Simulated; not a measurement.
**The gap of WSe2 (P6_3/mmc): a ladder of methods and an error budget**

The study climbs from cheap functionals to G0W0 on WSe2 (P6_3/mmc) and then asks what each convergence step is worth.

Program: an electronic-structure code. Level of theory: density functionals, hybrids, G0W0, plane waves, PAW. Results are calculated unless marked as measured.

The database entry behind the starting cell differs from later determinations by our own check (a about 0.2 % long), so it need not match the best structure at ambient conditions.

### Step 1. Set-up

It takes space group P6_3/mmc (No. 194, hexagonal). The conventional cell has a = 3.290 Å, b = 3.290 Å, c = 12.970 Å, α = 90.00°, β = 90.00°, γ = 120.00°. Nearest to W lie 6 Se at 2.53 Å. Se has 3 W at 2.53 Å nearest. Farther neighbours and most contacts between anions are not listed.

The cell and positions come from the Crystallography Open Database and are kept as given unless a step says otherwise. Spin-orbit coupling is left out unless a step names it. The default PAW set here is soft_2. Its files were made with PBE.

### Step 2. PBE bands

Levels along a band path, at the cheap level, show where the edges lie and whether the meshes to come will hold them.

This step: DFT, PBE, plane waves, PAW.

Input file input.yaml:

```yaml
crystal:
  lattice:
    - [3.29, 0.0, 0.0]
    - [-1.645, 2.8492235785, 0.0]
    - [0.0, 0.0, 12.97]
  atoms:
    - { symbol: W, position: [0.3333333333, 0.6666666667, 0.25] }
    - { symbol: W, position: [0.6666666667, 0.3333333333, 0.75] }
    - { symbol: Se, position: [0.3333333333, 0.6666666667, 0.621] }
    - { symbol: Se, position: [0.6666666667, 0.3333333333, 0.121] }
    - { symbol: Se, position: [0.3333333333, 0.6666666667, 0.879] }
    - { symbol: Se, position: [0.6666666667, 0.3333333333, 0.379] }
kpoints:
  mp_grid: { grid: [12, 12, 2] }
  band_path:
    path:
      - [[0.0, 0.0, 0.0], [0.5, 0.0, 0.0], [0.33333333, 0.33333333, 0.0], [0.0, 0.0, 0.0], [0.0, 0.0, 0.5], [0.5, 0.0, 0.5], [0.33333333, 0.33333333, 0.5], [0.0, 0.0, 0.5]]
      - [[0.5, 0.0, 0.5], [0.5, 0.0, 0.0]]
      - [[0.33333333, 0.33333333, 0.5], [0.33333333, 0.33333333, 0.0]]
    npoints: 10
hamiltonian:
  xc: pbe
scf:
  occupations: { method: fermi_dirac, width: 0.02 }
  n_extra_bands: 6
output:
  eigenvalues: true
  forces: true
  stress: true
  write_density: true
  write_potential: true
  elf: true
  volumetric_format: npy
```

Command:

```
$ dft run input.yaml --threads 3 --pin off --max-ram 92160MiB --backend cuda --events-out ev --progress --plain --runs-dir out --devices 1 --max-vram 13GiB  # rebuilt from the run's record
```

Numbers of over 12 decimals in the logs are rounded to 6 here.

Log:

```text
scf.n_extra_bands = 6 over 46 filled bands (N_el = 92.0): the run solves 52 bands
GPUs: using 1 of 1 available (devices: 1).
Engine: dft, x86_64-unknown-linux-gnu
Pseudopotentials: kind: paw
Pseudopotential: W, paw, valence charge 14, recommended cutoff 420 eV (normal), W.paw
Pseudopotential: Se, paw, valence charge 16, recommended cutoff 420 eV (normal), Se.paw
Functional definition: PBE
  parameter kappa = 0.804
  parameter beta = 0.066725
  exchange = pbe_x(kappa = kappa, mu = beta*pi^2/3)
  correlation = pbe_c(beta = beta)
device memory: the entry about to start is reckoned to put 4.0 GiB on a device that reports 24.5 GiB free (of which the cap on the GPU budget leaves the run 13.0 GiB)
GPU FFT provider: cuFFT
GPU libraries: cuBLAS 13.8.2, cuFFT 12.4.0, cuSOLVER 12.3.4
Crystal: 6 atoms, lattice volume = 121.580 Å³
Basis set: ecut = 420 eV, 2419 PW (Γ), exchange–correlation on 48×48×180 points (8 copies of the dense FFT grid, shifted against one another)
Bands: 52, of which v1, the nominal top of the filled ones, is band 46 counted from 1 (45 counted from 0)
Symmetry: 24 space group operations
Space group: P63/mmc (ITA 194), of the structure as read, at distance tolerance 5.0e-5 Å
k-points: 38 of 288
Non-local potential: W, projectors of the file, l = 0: 3, l = 1: 2, l = 2: 2, l = 3: 1
Non-local potential: Se, projectors of the file, l = 0: 2, l = 1: 2, l = 2: 3, l = 3: 1
PAW form: soft (Blöchl's): semilocal exchange-correlation on the pseudo side does not see the compensation charge
PAW one-centre angular grid: W, 590 points (default); XC on 64 Gauss nodes
PAW one-centre angular grid: Se, 590 points (default); XC on 64 Gauss nodes
Initial density: superposition of atomic densities (neutral atoms: chi_scale 0, normalization atom), corrected by the library's trained network
Initial wavefunctions: pseudopotential atomic-orbital guess
GPU buffer pool allocated for 51840 grid points (all kernels)
GPU transforms: local potential and band sums: pruned to the plane-wave sphere, on 24×24×90
Functional: x = pbe(κ = 0.804, μ = 0.219515), c = pbe(β = 0.066725)
SCF iter   1: F=—  HF=-42649.195836 eV  |F-HF|=—  |Δ(HF+E_count)|=         —  Δρ=4.31e-3  dr2=5.43e-3  ethr=1.77e-3  ⟨swp⟩=6.0  Hψ=6975  notcnv=0
preconditioner: auto → Resta (q_TF=auto, 2.604 Å⁻¹)  ε∞=7.4  [insulator: Δε(μ)=0.971 eV  Ē_g=7.989 eV  σ=0.020 eV  W_gap=1.00  n_scr=40 (ndim 8)  ℏωp=20.2 eV  f_vac=0.044  D(μ)=0.00/eV (n_scr^D=0)  ε∞_Penn≈7.4]
SCF iter   2: F=—  HF=-42649.204492 eV  |F-HF|=—  |Δ(HF+E_count)|=   8.66e-3  Δρ=2.52e-3  dr2=1.82e-3  ethr=5.90e-6  ⟨swp⟩=2.0  Hψ=3479  notcnv=0  defer=19
SCF iter   3: F=—  HF=-42649.208948 eV  |F-HF|=—  |Δ(HF+E_count)|=   4.46e-3  Δρ=3.30e-4  dr2=2.88e-4  ethr=1.98e-6  ⟨swp⟩=2.0  Hψ=2870  notcnv=0  defer=19
SCF iter   4: F=—  HF=-42649.209022 eV  |F-HF|=—  |Δ(HF+E_count)|=   7.41e-5  Δρ=8.66e-5  dr2=3.67e-6  ethr=3.13e-7  ⟨swp⟩=2.0  Hψ=3596  notcnv=0  defer=19
SCF iter   5: F=—  HF=-42649.209012 eV  |F-HF|=—  |Δ(HF+E_count)|=   9.98e-6  Δρ=2.95e-5  dr2=6.29e-7  ethr=3.99e-9  ⟨swp⟩=2.0  Hψ=3403  notcnv=0  defer=19
SCF iter   6: F=-42649.209014 eV  HF=-42649.209014 eV  |F-HF|=6.67e-8  |Δ(HF+E_count)|=   1.64e-6  Δρ=7.44e-6  dr2=7.75e-8  ethr=1.09e-10  ⟨swp⟩=9.1  Hψ=15449  notcnv=0
SCF 1 converged in 6 iterations: F = -42649.209014 eV  dr2 = 7.75e-8
[...]
device memory: the entry about to start is reckoned to put 2.7 GiB on a device that reports 24.6 GiB free (of which the cap on the GPU budget leaves the run 13.0 GiB)
NSCF: frozen V_eff on 93 k-points
SCF converged after 6 iterations
Free energy (F): -42649.209014 eV
Harris-Foulkes:  -42649.209014 eV  (|F-HF|=6.67e-8)
Internal energy: -42649.209014 eV  (E = F + TS)
E sigma→0 (E₀):  -42649.209014 eV
Fermi energy:    13.426762 eV
--- Per-component energies (eV) ---
  E_band       = -1683.245353
  E_kinetic    = 1379.655107
  E_local      = -11426.392764  (includes V_loc(G=0)·N_el)
  E_nonlocal   = -2379.712476
  E_hartree    = 5496.521364
  E_xc         = -953.321366
  E_vxc        = -873.931480  (∫ρ·V_xc dr)
  E_paw        = -24771.110947  (= ΣΔE_a)
  E_vpaw       = 624.109458  (= ΣTr[D̂ρ^β])
  E_aug_tail   = -0.002475  (compensation charges beyond the density's cutoff)
  E_ewald      = -9994.845457
  E_smearing   = -0.000000  (= −TS)
  E_closure    = 0.000000  (closes the sum)
  Σ components = -42649.209014   (vs F -42649.209014, Δ=0.00e0)
--- Forces (eV/Å), atoms counted from 1 ---
  atom   1  W      0.00000000    -0.00000000     0.00000000
  atom   2  W      0.00000000     0.00000000     0.00000000
  atom   3  Se    -0.00000000    -0.00000000    -0.16917715
  atom   4  Se     0.00000000     0.00000000    -0.16917715
  atom   5  Se    -0.00000000    -0.00000000     0.16917715
  atom   6  Se    -0.00000000     0.00000000     0.16917715
  max |Σ_I F_I| component: 9.25e-18 eV/Å
--- Stress (GPa, compression-positive) ---
        3.380195      -0.000000       0.000000
       -0.000000       3.380195       0.000000
        0.000000       0.000000       4.371039
  P = ⅓ Tr σ = 3.7105 GPa (37.105 kbar)
--- Band table (eV; the first three rows and the last of 38) ---
  k-point 0: bands = [... 42 lower, 11.4570, 11.8529, 11.8903, 12.9575, 15.5965, 15.5965, 15.6470, 15.6470, ... 2 higher]
  k-point 1: bands = [... 42 lower, 11.4294, 11.4294, 12.7410, 12.7410, 15.6020, 15.6020, 15.6020, 15.6020, ... 2 higher]
  k-point 2: bands = [... 42 lower, 11.3931, 11.8773, 12.0810, 12.7852, 15.3666, 15.4010, 15.4479, 15.5227, ... 2 higher]
  k-point 37: bands = [... 42 lower, 10.2229, 10.2229, 12.6170, 12.6170, 14.2840, 14.2840, 15.3886, 15.3886, ... 2 higher]
```

Run time: 9.3 s. Hardware: 1 × NVIDIA H100 80GB HBM3 (shared by 6 runs) with 3 threads of AMD EPYC 7R13 (Zen 3), shared host; peak memory 1 GiB; 6.8 s of CPU time.

Numbers from this step:

- pressure: 3.710 GPa
- filled bands: 46
- gap: 0.9743 eV
- valence top at: Γ
- conduction bottom at: k = (0.167, 0.167, 0.000)
- least direct gap: 1.527 eV

The gap is indirect, with the least direct gap 0.55 eV higher.

The electronic bands at the labelled points (eV, zero at the top of the highest nominally filled band):

| point | band 43 | band 44 | band 45 | band 46 | band 47 | band 48 | band 49 | band 50 |
| --- | --- | --- | --- | --- | --- | --- | --- | --- |
| Γ | -1.50 | -1.10 | -1.07 | 0.00 | 2.64 | 2.64 | 2.69 | 2.69 |
| halfway | -1.86 | -1.52 | -1.35 | -1.22 | 1.33 | 1.99 | 2.24 | 2.26 |
| M | -1.43 | -1.36 | -1.28 | -1.11 | 2.13 | 2.17 | 2.31 | 2.65 |
| halfway | -2.65 | -2.26 | -0.85 | -0.57 | 1.84 | 1.96 | 2.54 | 2.63 |
| K | -2.55 | -2.55 | -0.45 | -0.20 | 1.33 | 1.33 | 1.90 | 3.08 |
| halfway | -1.70 | -1.49 | -1.14 | -1.10 | 0.97 | 1.86 | 2.03 | 2.05 |
| Γ | -1.50 | -1.10 | -1.07 | 0.00 | 2.64 | 2.64 | 2.69 | 2.69 |
| halfway | -1.51 | -1.51 | -0.55 | -0.05 | 2.64 | 2.64 | 2.66 | 2.66 |
| A | -1.53 | -1.53 | -0.22 | -0.22 | 2.64 | 2.64 | 2.64 | 2.64 |
| halfway | -1.90 | -1.90 | -1.23 | -1.23 | 1.72 | 1.72 | 2.10 | 2.10 |
| L | -1.34 | -1.34 | -1.24 | -1.24 | 2.14 | 2.14 | 2.51 | 2.51 |
| halfway | -2.54 | -2.54 | -0.70 | -0.70 | 1.90 | 1.90 | 2.64 | 2.64 |
| H | -2.73 | -2.73 | -0.34 | -0.34 | 1.33 | 1.33 | 2.43 | 2.43 |
| halfway | -1.66 | -1.66 | -1.12 | -1.12 | 1.37 | 1.37 | 2.15 | 2.15 |
| A | -1.53 | -1.53 | -0.22 | -0.22 | 2.64 | 2.64 | 2.64 | 2.64 |
| jump to L | -1.34 | -1.34 | -1.24 | -1.24 | 2.14 | 2.14 | 2.51 | 2.51 |
| halfway | -1.40 | -1.32 | -1.29 | -1.15 | 2.13 | 2.16 | 2.38 | 2.61 |
| M | -1.43 | -1.36 | -1.28 | -1.11 | 2.13 | 2.17 | 2.31 | 2.65 |
| jump to H | -2.73 | -2.73 | -0.34 | -0.34 | 1.33 | 1.33 | 2.43 | 2.43 |
| halfway | -2.63 | -2.63 | -0.42 | -0.25 | 1.33 | 1.33 | 2.05 | 2.88 |
| K | -2.55 | -2.55 | -0.45 | -0.20 | 1.33 | 1.33 | 1.90 | 3.08 |

Valence density in the ac plane at fractional y = 0.333, with atoms of W and Se within 0.2 Å of it. It is the smooth field of the valence electrons, not physical close to the nuclei.

Ten steps, logarithmic in the rise over the least value, from '0' (0 e/Å³) to '9' (30 e/Å³), each cell a mean:
```
00000000000000000
01111100000000000
11222111000000011
11121111111111111
11111112334444321
11111123556666542
11111113456665542
11111111223333211
11222111111111111
11111111000000001
00000000000000000
00000000000000000
00000000011111100
00000011234554321
11000112468998532
11001112357876432
11111111222222211
12222211111111111
11222111111111111
11111112233443221
11000112468997532
10000112357887532
00000001123332211
00000000000000000
```
Columns run along a (3.3 Å), rows up along c (13.0 Å). Atoms in or near the plane, at fractional coordinates: W at (0.67, 0.75), Se at (0.67, 0.12), Se at (0.67, 0.38).

Electrostatic potential energy in the ac plane at fractional y = 0.333, with atoms of W and Se within 0.2 Å of it. With pseudopotentials it is smooth inside the atoms' cores, unlike the true potential.

Ten even steps from '_' (-35 eV) to '@' (17 eV), each cell a mean:
```
@@@@@@@@@@@@@@@@@@@@@@@@@@@@@@@@@@
@@@@%%%%%%@@@@@@@@@@@@@@@@@@@@@@@@
%%####**####%%@@@@@@@@@@@@@@@@@@@@
%%%%######%%%%%%%%%%%%%%%%%%%%%%%%
%%%%@@@@@@%%%%##++--::..::::==**##
##%%@@@@@@%%##==______________..++
##%%@@@@@@%%##++..____________::**
%%%%%%%%%%%%%%%%##**++====++**##%%
%%##########%%@@@@@@@@@@@@@@@@@@%%
%%%%######%%%%@@@@@@@@@@@@@@@@@@@@
@@@@@@@@@@@@@@@@@@@@@@@@@@@@@@@@@@
@@@@@@@@@@@@@@@@@@@@@@@@@@@@@@@@@@
@@@@@@@@@@@@@@@@@@@@@@%%%%@@@@@@@@
@@@@@@@@@@@@@@%%**********++**##%%
%%@@@@@@@@@@##++++**########**++**
%%@@@@@@@@@@%%**++++********++++##
%%%%%%%%%%%%%%%%%%####****####%%%%
##****++****##%%%%@@@@@@@@@@@@%%%%
####******##%%%%%%%%%%%%%%%%%%%%%%
%%%%%%%%%%%%%%%%##**++++++****##%%
%%@@@@@@@@@@%%++++**########++++**
%%@@@@@@@@@@%%**++**######**++++##
@@@@@@@@@@@@@@%%%%##********##%%@@
@@@@@@@@@@@@@@@@@@@@@@@@@@@@@@@@@@
```
Columns run along a (3.3 Å; values clipped at the 3rd and 97th percentile), rows up along c (13.0 Å). Atoms in or near the plane, at fractional coordinates: W at (0.67, 0.75), Se at (0.67, 0.12), Se at (0.67, 0.38).

### Step 3. LDA

Another semilocal functional, at almost no cost, to see the spread among them.

This step: DFT, LDA, plane waves, PAW.

input.yaml, the sections that differ from step 2:

```yaml
kpoints:
  mp_grid: { grid: [12, 12, 2] }
  band_path:
    path:
      - [0.0, 0.0, 0.0]
      - [0.5, 0.0, 0.0]
      - [0.33333333, 0.33333333, 0.0]
      - [0.0, 0.0, 0.5]
      - [0.5, 0.0, 0.5]
      - [0.33333333, 0.33333333, 0.5]
      - [0.1666666667, 0.1666666667, 0.0]
    npoints: 1
hamiltonian:
  xc: lda
scf:
  occupations: { method: fixed }
  n_extra_bands: 6
# crystal, output: as in step 2
```

Log:

```text
[...]
GPUs: using 1 of 1 available (devices: 1).
[...]
GPU FFT provider: cuFFT
GPU libraries: cuBLAS 13.8.2, cuFFT 12.4.0, cuSOLVER 12.3.4
Crystal: 6 atoms, lattice volume = 121.580 Å³
Basis set: ecut = 420 eV, 2419 PW (Γ)
Bands: 52, of which v1, the nominal top of the filled ones, is band 46 counted from 1 (45 counted from 0)
Symmetry: 24 space group operations
[...]
k-point 0: bands = [... 42 lower, 11.1246, 11.4955, 11.5985, 12.6219, 15.2498, 15.2498, 15.3008, 15.3008, ... 2 higher]
  k-point 1: bands = [... 42 lower, 11.0972, 11.0972, 12.4120, 12.4120, 15.2556, 15.2556, 15.2556, 15.2556, ... 2 higher]
  k-point 2: bands = [... 42 lower, 11.0674, 11.5228, 11.7896, 12.4492, 14.9970, 15.0398, 15.0880, 15.1727, ... 2 higher]
  k-point 37: bands = [... 42 lower, 9.9111, 9.9111, 12.2658, 12.2658, 13.9209, 13.9209, 14.9976, 14.9976, ... 2 higher]
[key lines of the parts left out:]
SCF converged after 7 iterations
Free energy (F): -41796.326314 eV
Fermi energy:    12.621870 eV
P = ⅓ Tr σ = -3.9861 GPa (-39.861 kbar)
```

The job ended after 3.4 s (1 × NVIDIA H100 80GB HBM3 (shared by 6 runs) with 3 threads; peak memory 1 GiB).

This step gave:

```yaml
pressure: -3.986 GPa
gap: 0.9204 eV
valence_top_at: Γ
conduction_bottom_at: k = (0.167, 0.167, 0.000)
least_direct_gap: 1.510 eV
```

The gap stands −0.05 eV against PBE.

### Step 4. PBEsol

This step: DFT, PBEsol, plane waves, PAW.

Changes to input.yaml since step 3:

```diff
@@ -25,3 +25,3 @@
 hamiltonian:
-  xc: lda
+  xc: pbesol
 scf:
@@ -33,5 +33 @@
   stress: true
-  write_density: true
-  write_potential: true
-  elf: true
-  volumetric_format: npy
```

Log:

```text
[...]
GPUs: using 1 of 1 available (devices: 1).
[...]
GPU FFT provider: cuFFT
GPU libraries: cuBLAS 13.8.2, cuFFT 12.4.0, cuSOLVER 12.3.4
Crystal: 6 atoms, lattice volume = 121.580 Å³
Basis set: ecut = 420 eV, 2419 PW (Γ), exchange–correlation on 48×48×180 points (8 copies of the dense FFT grid, shifted against one another)
[...]
k-point 0: bands = [... 42 lower, 11.3149, 11.6845, 11.7654, 12.8121, 15.4517, 15.4517, 15.5020, 15.5020, ... 2 higher]
  k-point 1: bands = [... 42 lower, 11.2874, 11.2874, 12.5975, 12.5975, 15.4578, 15.4578, 15.4578, 15.4578, ... 2 higher]
  k-point 2: bands = [... 42 lower, 11.2518, 11.7110, 11.9582, 12.6390, 15.2127, 15.2442, 15.2921, 15.3807, ... 2 higher]
  k-point 37: bands = [... 42 lower, 10.0902, 10.0902, 12.4611, 12.4611, 14.1248, 14.1248, 15.2027, 15.2027, ... 2 higher]
[key lines of the parts left out:]
SCF converged after 7 iterations
Free energy (F): -42213.522954 eV
Fermi energy:    12.812091 eV
P = ⅓ Tr σ = -1.2449 GPa (-12.449 kbar)
```

The job ended after 4.6 s (1 × NVIDIA H100 80GB HBM3 (shared by 6 runs) with 3 threads; peak memory 0.96 GiB; 5.3 s of CPU time).

Numbers from this step:

```yaml
pressure: -1.245 GPa
gap: 0.9387 eV
valence_top_at: Γ
conduction_bottom_at: k = (0.167, 0.167, 0.000)
least_direct_gap: 1.518 eV
```

The gap stands −0.04 eV against PBE.

### Step 5. PBE+SOC

Spin-orbit coupling can split or shift the edges; a non-collinear run measures by how much.

This step: DFT, PBE with spin-orbit coupling, plane waves, PAW.

Changes to input.yaml since step 4:

```diff
@@ -25,6 +25,9 @@
 hamiltonian:
-  xc: pbesol
+  xc: pbe
 scf:
-  occupations: { method: fixed }
-  n_extra_bands: 6
+  occupations: { method: fermi_dirac, width: 0.02 }
+  n_extra_bands: 12
+magnetization:
+  noncollinear: true
+  spin_orbit: true
 output:
```

Log:

```text
[...]
GPUs: using 1 of 1 available (devices: 1).
[...]
non-collinear run that drives no moment, with spin-orbit: no starting moment large enough to seed its density (crystal.atoms[].spin), no starting occupations that ask for one, no magnetisation constraint and no magnetic field, so the semilocal B_xc is pinned to zero
[...]
k-point 1: bands = [... 88 lower, 12.7978, 12.7978, 12.7978, 12.7978, 15.4462, 15.4462, 15.4462, 15.4462, ... 8 higher]
  k-point 2: bands = [... 88 lower, 12.1066, 12.1066, 12.8431, 12.8431, 15.3003, 15.3003, 15.3779, 15.3779, ... 8 higher]
  k-point 37: bands = [... 88 lower, 12.4064, 12.4064, 12.8564, 12.8564, 14.2406, 14.2406, 14.2808, 14.2808, ... 8 higher]
[key lines of the parts left out:]
SCF converged after 9 iterations
Magnetization: |M| = 0.0000 μB,  M = (+0.0000, +0.0000, +0.0000) μB
Free energy (F): -42699.066695 eV
Fermi energy:    13.457942 eV
P = ⅓ Tr σ = 3.7148 GPa (37.148 kbar)
```

The job ended after 8.2 s (1 × NVIDIA H100 80GB HBM3 (shared by 6 runs) with 3 threads; peak memory 1.1 GiB; 13 s of CPU time).

This step gave:

| Property | Result |
| --- | --- |
| pressure | 3.715 GPa |
| gap | 0.9048 eV |
| valence top at | Γ |
| conduction bottom at | k = (0.167, 0.167, 0.000) |
| least direct gap | 1.313 eV |

The gap stands −0.07 eV against PBE.

### Step 6. r2SCAN

r2SCAN sits between gradient functionals and hybrids in what it does to gaps, at little more than semilocal cost.

This step: DFT, r2SCAN, plane waves, PAW.

Changes to input.yaml since step 5:

```diff
@@ -25,9 +25,6 @@
 hamiltonian:
-  xc: pbe
+  xc: r2scan
 scf:
-  occupations: { method: fermi_dirac, width: 0.02 }
-  n_extra_bands: 12
-magnetization:
-  noncollinear: true
-  spin_orbit: true
+  occupations: { method: fixed }
+  n_extra_bands: 6
 output:
```

Log:

```text
[...]
GPUs: using 1 of 1 available (devices: 1).
[...]
GPU FFT provider: cuFFT
GPU libraries: cuBLAS 13.8.2, cuFFT 12.4.0, cuSOLVER 12.3.4
Crystal: 6 atoms, lattice volume = 121.580 Å³
Basis set: ecut = 500 eV, 3053 PW (Γ), exchange–correlation on 96×96×384 points (64 copies of the dense FFT grid, shifted against one another)
[...]
k-point 0: bands = [... 42 lower, 11.1738, 11.5945, 11.6628, 12.7919, 15.5552, 15.5552, 15.6072, 15.6072, ... 2 higher]
  k-point 1: bands = [... 42 lower, 11.1447, 11.1447, 12.5507, 12.5507, 15.5583, 15.5583, 15.5583, 15.5583, ... 2 higher]
  k-point 2: bands = [... 42 lower, 11.1057, 11.6831, 11.7934, 12.6123, 15.3383, 15.3910, 15.4341, 15.4644, ... 2 higher]
  k-point 37: bands = [... 42 lower, 9.8808, 9.8808, 12.4224, 12.4224, 14.2038, 14.2038, 15.3825, 15.3825, ... 2 higher]
[key lines of the parts left out:]
SCF converged after 8 iterations
Free energy (F): -42710.723478 eV
Fermi energy:    12.791871 eV
P = ⅓ Tr σ = 1.6869 GPa (16.869 kbar)
```

The job ended after 7.5 s (1 × NVIDIA H100 80GB HBM3 (shared by 6 runs) with 3 threads; peak memory 1.1 GiB; 11 s of CPU time).

Numbers from this step:

| Quantity | Value |
| --- | --- |
| pressure | 1.687 GPa |
| gap | 1.095 eV |
| valence top at | Γ |
| conduction bottom at | k = (0.167, 0.167, 0.000) |
| least direct gap | 1.645 eV |

The gap stands +0.12 eV against PBE.

[end of part 1 of 3]

[Paths, hosts, dates, memory and timing lines, banners, echoed tables and standing remarks are left out of the program output.]

[Logs are printed without paths, hosts, clocks, repeated set-up lines and the standing remarks that a program may print on its own settings, such as how far it seeks lower states.]

[Runs of the session that timed out or met a known fault of the program may be left out.]

[Cells called generated may have been cut or substituted from an entry of the Crystallography Open Database or the Materials Project.]

[Hosts, paths, dates, database ids (printed as entryN), source tags and the programs' standing remarks are cut or masked in the printed files.]
